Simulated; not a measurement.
# Optical response of a layer of TiO2 (model structure), part 2 of 2

Aim: how much light one layer of TiO2 (model structure) absorbs, and at which energies. The cell was made here by substitution or stacking, whether or not such a phase is known.

DFT, PBE, plane-wave PAW, default files, scalar-relativistic, independent-particle optical response without local fields.

So far. Step 3 (Ground state and bands): There is a gap, 2.70 eV on the path, so no carriers' term is needed.

## Step 4: Spectrum

The spectrum is a sum over vertical transitions between filled and empty bands at the fixed density, so many empty bands are needed.

This step: DFT, PBE, plane-wave PAW, default files, scalar-relativistic, independent-particle optical response without local fields.

input.yaml

```yaml
crystal:
  lattice:
    - [2.9896428467, -5.0e-09, 0.0]
    - [1.4948214277, 2.589106651, 0.0]
    - [0.0, 0.0, 16.93]
  atoms:
    - { symbol: Ti, position: [0.3333333333, 0.3333333333, 0.5] }
    - { symbol: O, position: [0.0, 0.0, 0.4430153489] }
    - { symbol: O, position: [0.6666666667, 0.6666666667, 0.5569846511] }
kpoints:
  mp_grid: { grid: [10, 10, 1] }
scf:
  occupations: { method: fixed }
hamiltonian:
  xc: pbe
  pseudopotentials: { kind: paw }
output:
  optics:
    e_range: [0, 12]
    de: 0.05
    sigma: 0.1
    nscf_kmesh: { grid: [18, 18, 1] }
    bands: { spectra_wanted_up_to: 12 }
```

Launch:

```console
$ dft run input.yaml --threads 4 --pin off --max-ram 8192MiB --backend cpu --events-out ev --progress --plain --runs-dir out
```

Numbers of over 12 decimals in the logs are rounded to 6 here.

What it wrote:

```text
[...]
Crystal: 3 atoms, lattice volume = 131.047 Å³
Basis set: ecut = 420 eV, 2481 PW (Γ)
Bands: 16, of which v1, the nominal top of the filled ones, is band 12 counted from 1 (11 counted from 0)
Symmetry: 12 space group operations
[...]
k-points: 14 of 100
[...]
SCF iter   1: F=—  HF=-3638.318736 eV  |F-HF|=—  |Δ(HF+E_count)|=         —  Δρ=2.81e-3  dr2=4.07e-3  ethr=1.77e-3  ⟨swp⟩=4.5  Hψ=1117  notcnv=0  defer=17
[...]
SCF iter   9: F=-3638.318397 eV  HF=-3638.318397 eV  |F-HF|=8.19e-12  |Δ(HF+E_count)|=  8.19e-12  Δρ=8.45e-8  dr2=7.84e-12  ethr=1.00e-12  ⟨swp⟩=4.8  Hψ=1042  notcnv=0
SCF 1 converged in 9 iterations: F = -3638.318397 eV  dr2 = 7.84e-12
[...]
output.optics: what the bands over the 27 summed would add to eps1, eps2 and the energy-loss function is held between a lower and an upper bound (17 Lanczos steps). eps1, eps2 and their loss function (loss_summed_bands) are given on every row as the summed bands alone make them. Along an axis, on a row where the two bounds hold the loss function to about 1 % of the greater of itself and 0.5 % of |1/eps|, its cell (loss_completed) is given, with the completed eps1 and eps2 that it is formed of (a cell that is left empty reads nan in the table and null in the record). The two bounds hold it so along every axis on all 241 rows up to 12.000 eV. [rest of the remark cut]
SCF converged after 9 iterations
Free energy (F): -3638.318397 eV
[...]
Internal energy: -3638.318397 eV  (E = F + TS)
E sigma→0 (E₀):  -3638.318397 eV
Fermi energy:    -4.307648 eV
[...]
--- Band table (eV; the first three rows and the last of 14) ---
  k-point 0: bands = [... 8 lower, -7.9158, -4.9422, -4.4786, -4.4786, -1.5884, -1.5884, 0.1177, 2.5942]
  k-point 1: bands = [... 8 lower, -7.7930, -4.9963, -4.7128, -4.6930, -1.4545, -1.3578, 0.0780, 2.2566]
  k-point 2: bands = [... 8 lower, -7.4392, -5.9534, -5.1108, -4.3957, -1.2623, -0.9197, -0.0593, 1.7521]
  k-point 13: bands = [... 8 lower, -6.9463, -5.8501, -5.7716, -5.2216, -1.3351, -0.3779, -0.3011, 1.9698]
```

Elapsed: 5.4 s, on 4 threads of AMD EPYC 9R45, shared host; peak memory 0.8 GiB.

This step gave:

* static polarisability along x: 2.303 Å
* onset (0.5 % absorbance, or the direct gap if higher): 2.890 eV
* strongest absorbance peak: 7.158 eV
* peak absorbance: 18.15 %
* least direct gap on the mesh: 2.890 eV
* bands summed: 27
* spectra valid up to: 16.53 eV
* program's estimate of the k-sum error in Im epsilon: 0.09 %
* electrons in the f-sum: 10.17

The absorbance of the free sheet, E ∥ x or y has structure finer than the step of the table below, so its rows give means over 0.25 eV, whole bins alone (the curve runs from 0 to 12 eV). Peaks (eV: height): 3.700: 7.14, 4.400: 12.9, 5.500: 9.52, 6.050: 16.6, 7.150: 18.1, 7.950: 15.9, 9.750: 8.27.

Table of absorbance of the free sheet, E ∥ x or y by photon energy; means over each step:

```tsv
photon energy (eV)	absorbance of the free sheet, E ∥ x or y (%)
2.50	6.0e-5
2.75	0.302
3.00	2.82
3.25	5.07
3.50	5.76
3.75	6.38
4.00	4.58
4.25	9.59
4.50	10.8
4.75	6.80
5.00	7.64
5.25	5.92
5.50	8.35
5.75	4.79
6.00	12.9
6.25	12.9
6.50	13.1
6.75	13.8
7.00	16.9
7.25	16.2
7.50	9.86
7.75	9.71
8.00	13.5
8.25	4.99
8.50	4.29
8.75	5.77
9.00	4.00
9.25	3.46
9.50	3.66
9.75	6.75
10.00	2.83
10.25	1.52
10.50	1.39
10.75	1.25
11.00	1.13
11.25	1.07
11.50	1.06
11.75	1.06
```

The Im polarisability per area, E ∥ x or y has structure finer than the step of the table below, so its rows give means over 0.25 eV, whole bins alone (the curve runs from 0 to 12 eV). Peaks (eV: height): 3.650: 3.31, 4.400: 5.34, 5.500: 3.01, 6.050: 5.22, 7.150: 4.93, 7.950: 3.77, 9.750: 1.46.

The Im polarisability per area, E ∥ x or y by photon energy; means over each step:

```tsv
photon energy (eV)	Im polarisability per area, E ∥ x or y (Å)
2.50	3.5e-5
2.75	0.168
3.00	1.51
3.25	2.58
3.50	2.75
3.75	2.87
4.00	1.89
4.25	3.95
4.50	4.28
4.75	2.42
5.00	2.61
5.25	1.89
5.50	2.61
5.75	1.38
6.00	3.97
6.25	3.76
6.50	3.67
6.75	3.74
7.00	4.61
7.25	4.26
7.50	2.31
7.75	2.19
8.00	3.12
8.25	1.01
8.50	0.829
8.75	1.10
9.00	0.731
9.25	0.609
9.50	0.629
9.75	1.17
10.00	0.461
10.25	0.237
10.50	0.211
10.75	0.186
11.00	0.163
11.25	0.150
11.50	0.146
11.75	0.144
```

Re polarisability per area, E ∥ x or y against photon energy:

```tsv
photon energy (eV)	Re polarisability per area, E ∥ x or y (Å)
0.00	2.30
0.25	2.31
0.50	2.33
0.75	2.36
1.00	2.40
1.25	2.46
1.50	2.55
1.75	2.66
2.00	2.81
2.25	3.02
2.50	3.36
2.75	4.12
3.00	4.57
3.25	4.19
3.50	3.33
3.75	2.12
4.00	2.87
4.25	4.05
4.50	0.277
4.75	0.732
5.00	1.18
5.25	1.04
5.50	1.30
5.75	1.47
6.00	3.39
6.25	0.790
6.50	0.622
6.75	0.495
7.00	-0.0180
7.25	-2.21
7.50	-2.10
7.75	-0.904
8.00	-2.41
8.25	-2.31
8.50	-1.42
8.75	-1.25
9.00	-1.41
9.25	-1.06
9.50	-0.738
9.75	-1.17
10.00	-1.28
10.25	-0.999
10.50	-0.786
10.75	-0.679
11.00	-0.577
11.25	-0.485
11.50	-0.406
11.75	-0.339
12.00	-0.274
```

## Step 5: Static response with local fields

Perturbation theory gives the static response with local fields and the functional's kernel, and it needs no empty bands.

This step: DFT, PBE, plane-wave PAW, default files, scalar-relativistic, static field response by perturbation theory with local fields.

input.yaml, the sections that differ from step 4:

```yaml
crystal:
  lattice:
    - [2.9896428467, -5.0e-09, 0.0]
    - [1.4948214277, 2.589106651, 0.0]
    - [0.0, 0.0, 16.93]
  atoms:
    - { symbol: Ti, position: [0.3333333333, 0.3333333333, 0.5] }
    - { symbol: O, position: [0.0, 0.0, 0.4430153489] }
    - { symbol: O, position: [0.6666666667, 0.6666666667, 0.5569846511] }
  periodic: [true, true, false]
dielectric: {}
# kpoints, scf, hamiltonian: as in step 4
# output: removed
```

What it wrote:

```text
[...]
Warning: crystal.symmetry: narrowed to the stabiliser of the run's FFT grids — unitary ops 12 → 6. A dielectric: run reduces its k-points by its symmetry operations and, unless it solves one direction alone, fills in the field directions that it does not solve by them, which is exact only for operations that map its FFT grids onto themselves: under any other, a row that it fills in would bear another direction's share of the grids' error, or an atom's Born charges a like atom's. Excluded: 6 operations. The run can therefore solve more perturbations, solve them on more k-points, or both, and cost more. [rest of the remark cut]
[...]
Crystal: 3 atoms, lattice volume = 214.095 Å³
Basis set: ecut = 420 eV, 4053 PW (Γ), exchange–correlation on 40×40×384 points (8 copies of the dense FFT grid, shifted against one another)
Bands: 16, of which v1, the nominal top of the filled ones, is band 12 counted from 1 (11 counted from 0)
Symmetry: 12 space group operations
k-points: 31 of 100 (irreducible under 2 space group operations, time reversal used)
[...]
SCF iter   1: F=—  HF=-3638.318368 eV  |F-HF|=—  |Δ(HF+E_count)|=         —  Δρ=2.19e-3  dr2=3.80e-3  ethr=1.77e-3  ⟨swp⟩=6.4  Hψ=3063  notcnv=0  defer=45
[...]
SCF iter  10: F=-3638.318339 eV  HF=-3638.318339 eV  |F-HF|=2.36e-11  |Δ(HF+E_count)|=  8.55e-11  Δρ=3.92e-8  dr2=1.32e-12  ethr=1.00e-12  ⟨swp⟩=10.1  Hψ=2132  notcnv=0
SCF 1 converged in 10 iterations: F = -3638.318339 eV  dr2 = 1.32e-12
[...]
DFPT response loops at Γ: preconditioner auto → none (the input reference at scf.mixing.eps_inf says where Resta's filter doesn't serve); β = 0.50; Broyden in place of MSR1
── the response to a field inside a basis, on 10×10×1 k-points: an SCF that follows is theirs, and a resumed run solves both again ──
Bands: 13, of which v1, the nominal top of the filled ones, is band 12 counted from 1 (11 counted from 0)
k-points: 30 of 100 (irreducible under 2 space group operations, time reversal used)
[...]
Eigensolver: Dense (30 Hₖ)
SCF iter   1: F=—  HF=-3638.319313 eV  |F-HF|=—  |Δ(HF+E_count)|=         —  Δρ=1.79e-4  dr2=1.33e-5  ethr=1.00e-1
[...]
SCF iter   5: F=-3638.319317 eV  HF=-3638.319317 eV  |F-HF|=4.21e-9  |Δ(HF+E_count)|=   6.92e-8  Δρ=2.74e-6  dr2=3.94e-9  ethr=4.61e-10
SCF 1 converged in 5 iterations: F = -3638.319317 eV  dr2 = 3.94e-9
[...]
SCF converged after 10 iterations
Free energy (F): -3638.318339 eV
[...]
Internal energy: -3638.318339 eV  (E = F + TS)
E sigma→0 (E₀):  -3638.318339 eV
Fermi energy:    -8.299672 eV
[...]
--- Band table (eV; the first three rows and the last of 31) ---
  k-point 0: bands = [... 8 lower, -11.9078, -8.9343, -8.4707, -8.4707, -5.5805, -5.5805, -3.8743, -1.3979]
  k-point 1: bands = [... 8 lower, -11.7851, -8.9883, -8.7049, -8.6850, -5.4465, -5.3498, -3.9140, -1.7356]
  k-point 2: bands = [... 8 lower, -11.4313, -9.9454, -9.1029, -8.3878, -5.2543, -4.9118, -4.0513, -2.2400]
  k-point 30: bands = [... 8 lower, -10.6945, -10.0566, -9.9201, -8.8322, -5.1159, -4.4927, -4.3890, -2.0539]
--- Dielectric response (ions clamped): 3 representative field directions + reference, inside a basis on a mesh of 100 k-points (Σ response iterations 15) ---
  ε∞ (high-frequency dielectric tensor):
        2.029108    -0.000000     0.000000
       -0.000000     2.029108     0.000000
        0.000000     0.000000     1.108797
  α∞ (the layer's polarisability for a field applied outside it; Å, Gaussian; ε∞ is over the cell's 27.659 Å):
        2.265101    -0.000000     0.000000
       -0.000000     2.265101     0.000000
        0.000000     0.000000     0.239467
  Born effective charges Z* (e; rows j = field, columns β = displacement):
    site 0:
         7.03188   -0.00000    0.00000
        -0.00000    7.03188    0.00000
         0.00000    0.00000    0.69815
    site 1:
        -3.51594    0.00000   -0.00000
         0.00000   -3.51594   -0.00000
        -0.00000   -0.00000   -0.34908
    site 2:
        -3.51594    0.00000   -0.00000
         0.00000   -3.51594   -0.00000
        -0.00000   -0.00000   -0.34908
  Z* charge neutrality: 3.223e-3 e pre-enforcement
  solved inside a basis spanned on kpoints, on 10×10×1 k-points, its susceptibility summed on 14×14×1: ε∞ is read to err by 4.9e-3, Z* by 2.8e-2 e (field_mesh: kpoints solves on kpoints); Z* is corrected for what the basis lacks
```

It took 8.9 s on 4 threads; peak memory 0.9 GiB.

Read-outs, printed or worked out from the files:

- static polarisability along x: 2.265 Å

Polarisability per area with local fields (Å):

```
2.27 0.00 0.00
0.00 2.27 0.00
0.00 0.00 0.24
```

Diagonal elements. Born, by row:

```tsv
atom	Z*xx (e)	Z*yy (e)	Z*zz (e)
Ti1	7.032	7.032	0.698
O2	-3.516	-3.516	-0.349
O3	-3.516	-3.516	-0.349
```

The principal values of the polarisability per area with local fields are 0.24, 2.27 and 2.27 Å.

## Step 6: What came out

| Quantity | Value |
| --- | --- |
| gap on the path | 2.70 eV |
| least direct gap on the path | 2.89 eV |
| static polarisability along x | 2.30 Å |
| onset (0.5 % absorbance, or the direct gap if higher) | 2.89 eV |
| strongest absorbance peak | 7.16 eV |
| peak absorbance | 18.2 % |
| static polarisability along x (static response with local fields) | 2.27 Å |

In words: At this level (PBE, independent particles) the TiO2 sheet has a static in-plane polarisability of 2.30 Å (2.27 Å with local fields) and absorbs 0.0 % of green light at normal incidence. The gap is indirect (2.70 eV), so absorption without phonons can begin only at the direct gap of 2.89 eV. Lines 0.1 eV wide carry a tail of absorption under the direct gap, past the threshold already at 2.82 eV. In the base run the highest peak of the absorbance is 18.2 % of normally incident light, at 7.16 eV (E ∥ x, up to 12 eV). With local fields and the functional's kernel the static response is 2.27 against 2.30 for independent particles (-2 %). In the base spectrum excitons and phonon-assisted transitions are missing, and so are local fields; PBE gaps are as a rule too small, which pulls the onset down and the polarisability up. In the base run ε includes the program's bounded estimate of what the bands above those summed add. In the base run the cell is 16.9 Å high, and the in-plane polarisability is (ε − 1) times that height over 4π; a run in another cell uses its own height.

[Logs are printed without paths, hosts, clocks, repeated set-up lines and the standing remarks that a program may print on its own settings, such as how far it seeks lower states.]

[Hosts, paths, dates, database ids (printed as entryN), source tags and the programs' standing remarks are cut or masked in the printed files.]
